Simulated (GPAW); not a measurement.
Consider BaP2Ru2 (I4/mmm).

```cif
data_structure
_symmetry_space_group_name_H-M 'P 1'
_symmetry_Int_Tables_number 1
_cell_length_a 6.7843
_cell_length_b 6.7843
_cell_length_c 6.7843
_cell_angle_alpha 145.384
_cell_angle_beta 145.384
_cell_angle_gamma 49.762
_cell_volume 100.29
loop_
_atom_site_label
_atom_site_type_symbol
_atom_site_fract_x
_atom_site_fract_y
_atom_site_fract_z
_atom_site_occupancy
Ba1 Ba 0.00000 0.00000 0.00000 1
Ru2 Ru 0.25000 0.75000 0.50000 1
Ru3 Ru 0.75000 0.25000 0.50000 1
P4 P 0.34177 0.34177 0.00000 1
P5 P 0.65823 0.65823 0.00000 1
```

Absorber: atom 2, with 4 P at 2.31 Å and 4 Ru at 2.85 Å (8-fold, site symmetry -4m2). Method: GPAW, LDA, excited-electron core hole (neutral cell), 10-atom cell with 5.7 Å between holes, 4×4×4 k points, dipole transitions, Gaussian full width 2 eV up to 4 eV, rising linearly to 3.5 eV at 25 eV.

Question: What does the Ru L₃ edge look like?

Main maxima up to 30 eV above the zero (height): 1.0 eV (2.57), 8.6 eV (0.94) and 18.8 eV (0.66). At an L edge the dipole rule selects empty d (and weakly s) states on the absorber, and the strong line at the onset measures the empty part of its d band. 

The Ru L₃ spectrum (energy from the lowest empty level; intensity scaled to a mean of 1 over the first 20 eV; polarised curves are means over the symmetry-equivalent atoms):

| E (eV) | isotropic | ε ⊥ c | ε ∥ c |
| --- | --- | --- | --- |
| -2.0 | 0.03 | 0.03 | 0.02 |
| -1.5 | 0.12 | 0.14 | 0.07 |
| -1.0 | 0.37 | 0.43 | 0.23 |
| -0.5 | 0.90 | 1.05 | 0.58 |
| 0.0 | 1.64 | 1.90 | 1.13 |
| 0.5 | 2.31 | 2.60 | 1.72 |
| 1.0 | 2.57 | 2.80 | 2.10 |
| 1.5 | 2.33 | 2.45 | 2.08 |
| 2.0 | 1.90 | 1.92 | 1.84 |
| 2.5 | 1.58 | 1.56 | 1.61 |
| 3.0 | 1.44 | 1.41 | 1.50 |
| 3.5 | 1.41 | 1.39 | 1.44 |
| 4.0 | 1.38 | 1.41 | 1.33 |
| 4.5 | 1.30 | 1.36 | 1.18 |
| 5.0 | 1.15 | 1.23 | 1.00 |
| 5.5 | 0.99 | 1.05 | 0.86 |
| 6.0 | 0.87 | 0.91 | 0.79 |
| 6.5 | 0.84 | 0.85 | 0.80 |
| 7.0 | 0.86 | 0.86 | 0.85 |
| 7.5 | 0.90 | 0.89 | 0.92 |
| 8.0 | 0.93 | 0.91 | 0.97 |
| 8.5 | 0.94 | 0.92 | 0.99 |
| 9.0 | 0.93 | 0.91 | 0.98 |
| 9.5 | 0.90 | 0.88 | 0.94 |
| 10.0 | 0.84 | 0.82 | 0.88 |
| 10.5 | 0.79 | 0.77 | 0.82 |
| 11.0 | 0.75 | 0.74 | 0.78 |
| 11.5 | 0.75 | 0.74 | 0.76 |
| 12.0 | 0.75 | 0.74 | 0.76 |
| 12.5 | 0.74 | 0.73 | 0.76 |
| 13.0 | 0.71 | 0.70 | 0.73 |
| 13.5 | 0.66 | 0.65 | 0.69 |
| 14.0 | 0.62 | 0.61 | 0.64 |
| 14.5 | 0.58 | 0.57 | 0.59 |
| 15.0 | 0.56 | 0.56 | 0.56 |
| 15.5 | 0.56 | 0.57 | 0.54 |
| 16.0 | 0.57 | 0.58 | 0.54 |
| 16.5 | 0.59 | 0.61 | 0.56 |
| 17.0 | 0.61 | 0.63 | 0.58 |
| 17.5 | 0.64 | 0.65 | 0.61 |
| 18.0 | 0.65 | 0.66 | 0.63 |
| 18.5 | 0.66 | 0.67 | 0.64 |
| 19.0 | 0.66 | 0.67 | 0.64 |
| 19.5 | 0.65 | 0.66 | 0.64 |
| 20.0 | 0.64 | 0.65 | 0.63 |
| 20.5 | 0.63 | 0.64 | 0.63 |
| 21.0 | 0.63 | 0.62 | 0.64 |
| 21.5 | 0.62 | 0.61 | 0.64 |
| 22.0 | 0.62 | 0.61 | 0.65 |
| 22.5 | 0.62 | 0.61 | 0.65 |
| 23.0 | 0.62 | 0.61 | 0.65 |
| 23.5 | 0.62 | 0.61 | 0.64 |
| 24.0 | 0.62 | 0.61 | 0.64 |
| 24.5 | 0.61 | 0.60 | 0.63 |
| 25.0 | 0.61 | 0.60 | 0.63 |
| 25.5 | 0.60 | 0.59 | 0.62 |
| 26.0 | 0.60 | 0.58 | 0.62 |
| 26.5 | 0.59 | 0.58 | 0.62 |
| 27.0 | 0.59 | 0.58 | 0.61 |
| 27.5 | 0.59 | 0.58 | 0.61 |
| 28.0 | 0.59 | 0.58 | 0.60 |
| 28.5 | 0.59 | 0.59 | 0.60 |
| 29.0 | 0.59 | 0.58 | 0.59 |
| 29.5 | 0.58 | 0.57 | 0.59 |
| 30.0 | 0.57 | 0.56 | 0.58 |
| 30.5 | 0.55 | 0.55 | 0.57 |
| 31.0 | 0.54 | 0.53 | 0.56 |
| 31.5 | 0.53 | 0.52 | 0.55 |
| 32.0 | 0.52 | 0.51 | 0.54 |

Only the L₃ part is meant: spin–orbit coupling of the core level isn't computed and the L₂ copy isn't added. The script folds with a Gaussian, whereas the core hole's own line is a Lorentzian, so the onset is too steep and the first peak too high. The holes are only 5.7 Å apart, so the shape is probably not converged with cell size; no larger cell was run here. The structure is a computed Materials Project entry and may be a hypothetical form.

Run times and hardware (GPAW, LDA, BaP2Ru2, cutoff 430 eV), all on 4 MPI ranks of Intel Xeon Platinum 8488C (Sapphire Rapids), shared host:

| run | atoms | k-mesh | spectrum's k-mesh | empty bands | core hole | wall time |
| --- | --- | --- | --- | --- | --- | --- |
| SCF | 5 | 9×9×9 | – | – | – | 53 s |
| core-level spectrum | 10 | 4×4×4 | 4×4×4 | 142 | XCH | 2.1 min |

[Banner, clock and machine lines of the logs are left out without a mark of their own.]

[Logs are printed without paths, hosts, clocks, repeated set-up lines and the standing remarks that a program may print on its own settings, such as how far it seeks lower states.]

[Hosts, paths, dates, database ids (printed as entryN), source tags and the programs' standing remarks are cut or masked in the printed files.]

[Lists of maxima count a maximum above −3 eV only where it reaches 4 % of the highest in the window and stands out from its surroundings by 2 % of it (1.5 % where it reaches 55 %); shoulders and weaker maxima are passed over, and of the rest the first, up to two pre-edge ones and the few strongest are named.]
